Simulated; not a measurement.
# BaLiF3 (Pm-3m): V_F, q = +1, part 2 of 2

Wanted: the geometry of V_F at charge +1 in BaLiF3 (Pm-3m), and the states that it brings. We take a cell of 80 host atoms with 1 F taken out.

Plane-wave PAW DFT, LDA; relaxation and single points of a defect supercell at fixed charge in a uniform background.

So far: The starting structure; Relaxation, LDA.

## Step 3: Single point on the relaxed structure

Level of this step: plane-wave PAW DFT, LDA; single point of a charged defect supercell on the structure relaxed with LDA.

This run also reports how far each state near the gap is spread.

Contents of qp1.point/input.yaml:

```yaml
crystal:
  checkpoint: "../qp1.relax.run"
  host: checkpoint
total_charge: 1
basis:
  ecutwfc: 420
  xc_grid: 2
hamiltonian:
  xc: lda
kpoints:
  mp_grid: { grid: [1, 1, 1], shift: [0.25, 0.25, 0.25] }
scf:
  occupations: { method: fixed }
  max_iter: 80
output:
  forces: true
  eigenvalues: true
  charged_corrections:
    epsilon: 2.74
    static_epsilon: 12.77
    defect_position: [0.5, 0.25, 0.75]
  eigenstates: { localisation: true }
  populations: true
  band_densities: [{ bands: [v1, v1] }, { bands: [c1, c1] }]
  write_density: true
  write_potential: true
  volumetric_format: npy
  elf: true
checkpoint:
  write: "../qp1.point.run"
  compress: false
  write_wavefunctions: false
  write_every: 100000
```

Command:

```sh
dft run input.yaml --threads 4 --pin off --max-ram 6594MiB --backend cpu --events-out ev --progress --plain --runs-dir out
```

Numbers of over 12 decimals in the logs are rounded to 6 here.

Output:

```text
[...]
Warning: at least one further symmetry operation maps every atom of the structure, as the run holds it, onto an atom to within 3.98e-5 (fractional), and is not used: no operation is sought that the atoms, as the run holds them, miss by more than 2.00e-5, [...]
crystal.checkpoint: the structure is that of <dir>, a `relax` run, at its step 5: its result, under lda at a charge of 1 e; 79 atoms read, 0 with a starting moment; no density is read with it (checkpoint.read); crystal.structure_sha256 for this input is
[...]
Crystal: 79 atoms, lattice volume = 940.364 Å³
Basis set: ecut = 420 eV, 18421 PW (Γ), exchange–correlation on 150×150×150 points (8 copies of the dense FFT grid, shifted against one another)
Bands: 347, of which v1, the nominal top of the filled ones, is band 268 counted from 1 (267 counted from 0)
Symmetry: 1 space group operations
[...]
k-points: 1
[...]
SCF iter   1: F=—  HF=-133168.477347 eV  |F-HF|=—  |Δ(HF+E_count)|=         —  Δρ=1.41e-2  dr2=1.34e0  ethr=1.77e-3  ⟨swp⟩=5.0  Hψ=1142  notcnv=0  defer=77
[...]
SCF iter   9: F=-133168.014074 eV  HF=-133168.014074 eV  |F-HF|=1.93e-8  |Δ(HF+E_count)|=   3.20e-8  Δρ=2.23e-6  dr2=3.76e-8  ethr=1.87e-11  ⟨swp⟩=22.0  Hψ=3766  notcnv=0
SCF 1 converged in 9 iterations: F = -133168.014074 eV  dr2 = 3.76e-8
[...]
SCF converged after 9 iterations
Free energy (F): -133168.014074 eV
[...]
Internal energy: -133168.014074 eV  (E = F + TS)
E sigma→0 (E₀):  -133168.014074 eV
Fermi energy:    5.334795 eV
[...]
--- Forces (eV/Å), atoms counted from 1 ---
  atom   1  Ba    -0.00017583    -0.00156164     0.00202470
  atom   2  Ba    -0.00136511     0.00074614    -0.00066847
  [... 5 atoms left out ...]
  atom   8  F      0.00163890    -0.00039095    -0.00108731
  [... 5 atoms left out ...]
  atom  14  Li    -0.00433410     0.00044839     0.00008762
  [... 25 atoms left out ...]
  atom  40  F      0.00136926    -0.00108372    -0.00004974
  [... 8 atoms left out ...]
  atom  49  F      0.00137858     0.00071713    -0.00024815
  [... 3 atoms left out ...]
  atom  53  Li     0.00458075     0.00002746    -0.00002827
  [... 2 atoms left out ...]
  atom  56  F     -0.00171165     0.00001754    -0.00124236
  atom  57  F     -0.00124208     0.00008997     0.00050443
  atom  58  F     -0.00175432    -0.00140604     0.00014726
  atom  59  F     -0.00173199     0.00094824     0.00025767
  [... 16 atoms left out ...]
  atom  76  F      0.00120301    -0.00025739     0.00087151
  [... 3 atoms left out ...]
  max |Σ_I F_I| component: 2.10e-6 eV/Å
--- Charged-cell corrections in eV (Makov–Payne, q = +1.000 e, ε = 2.740 of the electrons, 12.770 with the ions) ---
[...]
E_corr1          = +0.774662  (monopole, q²α_M/2εL)
  F Makov-Payne    = n/a  (the rows are of the electrons' constant alone; dft place-levels tells what screens the charge)
[...]
--- Band table (eV) ---
[...]
--- Löwdin populations: 79 sites ---
  site symbol       q [e]
     0     Ba      8.1473
     1     Ba      8.1453
  [... 5 atoms left out ...]
     7      F      7.7381
  [... 5 atoms left out ...]
    13     Li      2.3023
  [... 25 atoms left out ...]
    39      F      7.7381
  [... 8 atoms left out ...]
    48      F      7.7380
  [... 3 atoms left out ...]
    52     Li      2.3023
  [... 2 atoms left out ...]
    55      F      7.7380
    56      F      7.7381
    57      F      7.7380
    58      F      7.7381
  [... 16 atoms left out ...]
    75      F      7.7380
  [... 3 atoms left out ...]
  spilling = 0.009100 (of n_electrons = 536.000000)
--- Band densities, each state counted as filled ---
  window                                       electrons  max residual (eV)  cut levels
  bands: [v1, v1]                               2.000000             2.9e-9           0
  bands: [c1, c1]                               2.000000             1.9e-4           0
```

Elapsed: 37 s, on 4 threads of Arm Neoverse V1, shared host; peak memory 1.9 GiB; 2.3 min of CPU time.

States next to the filling edge at the first k-point, on the run's own zero (eigenstates.tsv). The participation number counts the atoms that a state is spread over, of 79; bands count from 0.

| spin | band | energy (eV) | occupation | participation | largest share on | share |
| --- | --- | --- | --- | --- | --- | --- |
| both | 262 | 5.188 | 2.00 | 41.9 | F6 | 0.04 |
| both | 263 | 5.208 | 2.00 | 44.4 | F36 | 0.03 |
| both | 264 | 5.208 | 2.00 | 40.5 | F6 | 0.05 |
| both | 265 | 5.250 | 2.00 | 37.3 | F6 | 0.05 |
| both | 266 | 5.325 | 2.00 | 40.6 | F25 | 0.05 |
| both | 267 | 5.335 | 2.00 | 45.9 | F28 | 0.03 |
| both | 268 | 11.771 | 0.00 | 19.6 | Li14 | 0.09 |
| both | 269 | 12.226 | 0.00 | 44.3 | Ba51 | 0.04 |
| both | 270 | 12.440 | 0.00 | 48.0 | Ba1 | 0.03 |
| both | 271 | 13.474 | 0.00 | 38.2 | Ba11 | 0.06 |
| both | 272 | 13.501 | 0.00 | 30.8 | Ba12 | 0.09 |

Under LDA at one point at (¼, ¼, ¼), the highest filled state is spread over 46 of 79 atoms, and the lowest empty one, 6.44 eV above it, is spread over 20 of 79 atoms.

Valence electrons by atom (Löwdin), nearest atoms first, with the excess over far atoms of the same element, which can also hold differences between inequivalent host sites (the log counts sites from 0):

| atom | distance from the centre (Å) | electrons | excess |
| --- | --- | --- | --- |
| Li53 | 2.09 | 2.302 | -0.015 |
| Li14 | 2.11 | 2.302 | -0.015 |
| F57 | 2.61 | 7.738 | -0.001 |
| F59 | 2.61 | 7.738 | -0.001 |
| F58 | 2.61 | 7.738 | -0.001 |
| F56 | 2.62 | 7.738 | -0.001 |
| F76 | 2.62 | 7.738 | -0.001 |
| F49 | 2.62 | 7.738 | -0.001 |

Smooth density of the highest filled band in the ac plane at fractional y = 0.250, through the centre, with atoms of Ba and F within 0.45 Å of it.

Ten steps, logarithmic in the rise over the least value, from '0' (0.000 Å⁻³) to '9' (0.053 Å⁻³), each cell a mean:
```
9620001684100027730000487300015
4531000244100013531000145310002
1110000001000000110000001100000
1000011100000000000001110000122
5200012210000000000001221000146
8300000000000000000000000000027
8620001111000000000000011100014
4420000122100000000000012210001
0110000001000000000000000100000
1000022210000122000001210000122
6200025751000256300002652000157
9410004983000048610001684000038
9720002795100014520000353000016
5531001355200000110000011000002
1110000011100000000000000000000
1000000000000121000000000000011
4200000000000255300000000000035
9410000000000149720000000000027
8510000000000027730000000000015
3310000010000002431000000000001
0000000000000000000000000000000
1000000000000000000012321000233
6200001320000133100014773100257
9410001563000137510002796100038
```
Columns run along a (11.0 Å), rows up along c (11.0 Å). Atoms in or near the plane, at fractional coordinates: Ba at (0.25, 0.25), F at (0.00, 0.25), F at (0.26, 0.99), F at (0.00, 0.00), Ba at (0.24, 0.75), F at (0.00, 0.75), F at (0.25, 0.50), F at (0.00, 0.50), Ba at (0.75, 0.25), F at (0.50, 0.25), F at (0.75, 0.00), F at (0.50, 0.99), Ba at (0.76, 0.75), F at (0.74, 0.51) and more.

Smooth density of the lowest empty band in the ac plane at fractional y = 0.250, through the centre, with atoms of Ba and F within 0.45 Å of it.

Ten steps, logarithmic in the rise over the least value, from '0' (0.000 Å⁻³) to '9' (0.095 Å⁻³), each cell a mean:
```
0000000388301158720000000000000
0000122255235544641122000000000
1110244202467776531134200110000
1233235514678898876335522331000
3235544535789999998754534553133
7635664344789999999875434665347
6533565344578999999986244466435
1101344246446889999876245434431
0000122025423567888765224521221
0000000002321124566542112321000
0000000000111268523216851111000
0000000000000048730004875100000
0000000000000147620000066420000
0000000000000123420000024432100
0000000000000012221001001222110
0000000000000000111101100221100
1001100000110012111110100121001
4101110000111024411121000121013
3201221010121013310111000011102
0001221011011110000000000000000
0011221001101221100000000000000
0011233100000133210000000000000
0001235510000145420000000000000
0000025753100147620000000000000
```
Columns run along a (11.0 Å), rows up along c (11.0 Å). Atoms in or near the plane, at fractional coordinates: Ba at (0.25, 0.25), F at (0.00, 0.25), F at (0.26, 0.99), F at (0.00, 0.00), Ba at (0.24, 0.75), F at (0.00, 0.75), F at (0.25, 0.50), F at (0.00, 0.50), Ba at (0.75, 0.25), F at (0.50, 0.25), F at (0.75, 0.00), F at (0.50, 0.99), Ba at (0.76, 0.75), F at (0.74, 0.51) and more.

Electrostatic potential energy in the ac plane at fractional y = 0.250, through the centre, with atoms of Ba and F within 0.45 Å of it. With pseudopotentials it is smooth inside the atoms' cores, unlike the true potential.

Ten even steps from '0' (-35 eV) to '9' (12 eV), each cell a mean:
```
0179997201799940039999511599984
7799999854899997459999987899999
9999888899999999999988889999999
9998644578999999999864357899999
5898510125899999999852002589953
0388620002589999999862000158940
0179841001379999999985100037983
7799986322478999999998632237899
9999999866789999999999986668999
9999999999999989999998899999999
5999984369999611599993138999953
0399993005999820059995002899940
0179997202899973249999522799983
7799999977999999999999999999999
9999888899999999999988899999999
9998643468999999999864457999999
5998621014799734799741013689953
0389730001489710169851000269940
0179862000268961039974100148983
7799986422368998779998521247999
9999999876689999999999876678999
9999999999999999999999999999999
5899997579999866899996348999953
0399994005999710289996002899940
```
Columns run along a (11.0 Å; values clipped at the 3rd and 97th percentile), rows up along c (11.0 Å). Atoms in or near the plane, at fractional coordinates: Ba at (0.25, 0.25), F at (0.00, 0.25), F at (0.26, 0.99), F at (0.00, 0.00), Ba at (0.24, 0.75), F at (0.00, 0.75), F at (0.25, 0.50), F at (0.00, 0.50), Ba at (0.75, 0.25), F at (0.50, 0.25), F at (0.75, 0.00), F at (0.50, 0.99), Ba at (0.76, 0.75), F at (0.74, 0.51) and more.

From the caveats of place-levels on the LDA run of this state at one point at (¼, ¼, ¼), each cut to its opening words:

- charge +1: how wide its charge is, is not read beside other atoms or cores, and a band state would take no correction
- charge +1: its alignment with the host at atomic sites is doubtful: the mean over the far sites moves by -0.0722 eV from their farther parts to their nearer, more than [...]

## Step 4: Outcome

```yaml
charge: +1
total_moment: none, the run has no spin polarisation
energy_gained_in_the_first_finished_relaxation_of_this_state_as_set_up: 1.97 eV, from the randomly displaced start
largest_displacement_from_the_ideal_sites: 0.16 Å
atoms_nearest_to_the_centre: Li 2.09, Li 2.11, F 2.61, F 2.61, F 2.61, F 2.62, F 2.62, F 2.62, F 2.63, F 2.63 Å
correction_by_place_levels_image_charge_and_alignment_lda: 0.07 eV
highest_filled_state_at_the_first_k_point: spread over 46 of 79 atoms
lowest_empty_state_at_the_first_k_point: 6.44 eV above it, spread over 20 of 79 atoms
```

**Reading.** At charge +1 the cell relaxes by 1.97 eV from its start (a figure that depends in part on that start) in its first finished relaxation; after the last one (LDA) atoms stand up to 0.16 Å from the ideal sites; at the first k-point the highest filled state is spread over 46 of 79 atoms and the lowest empty one lies 6.44 eV above it. place-levels (LDA) holds charge +1 at 0 μB, and puts (+1/0) at 5.83 eV above the valence top, with a gap of 6.66 eV. The energy fell by 1.970 eV from the randomly displaced start; against the sites as typed, Li53 ends farthest off, by 0.16 Å, once the mean shift is taken out. What this leaves open: one k-point off the zone centre stands for the whole zone; LDA makes the gap too small and tends to spread out bound carriers; spin–orbit coupling, which can matter with heavy atoms, is left out.

[Logs are printed without paths, hosts, clocks, repeated set-up lines and the standing remarks that a program may print on its own settings, such as how far it seeks lower states.]

[Hosts, paths, dates, database ids (printed as entryN), source tags and the programs' standing remarks are cut or masked in the printed files.]

[A defect's name tells the site on which it was built; relaxed atoms can leave that site.]

[For some hosts the program warned that the k-mesh of the response run may be too coarse for force constants and the static dielectric constant; such warnings are not shown here.]
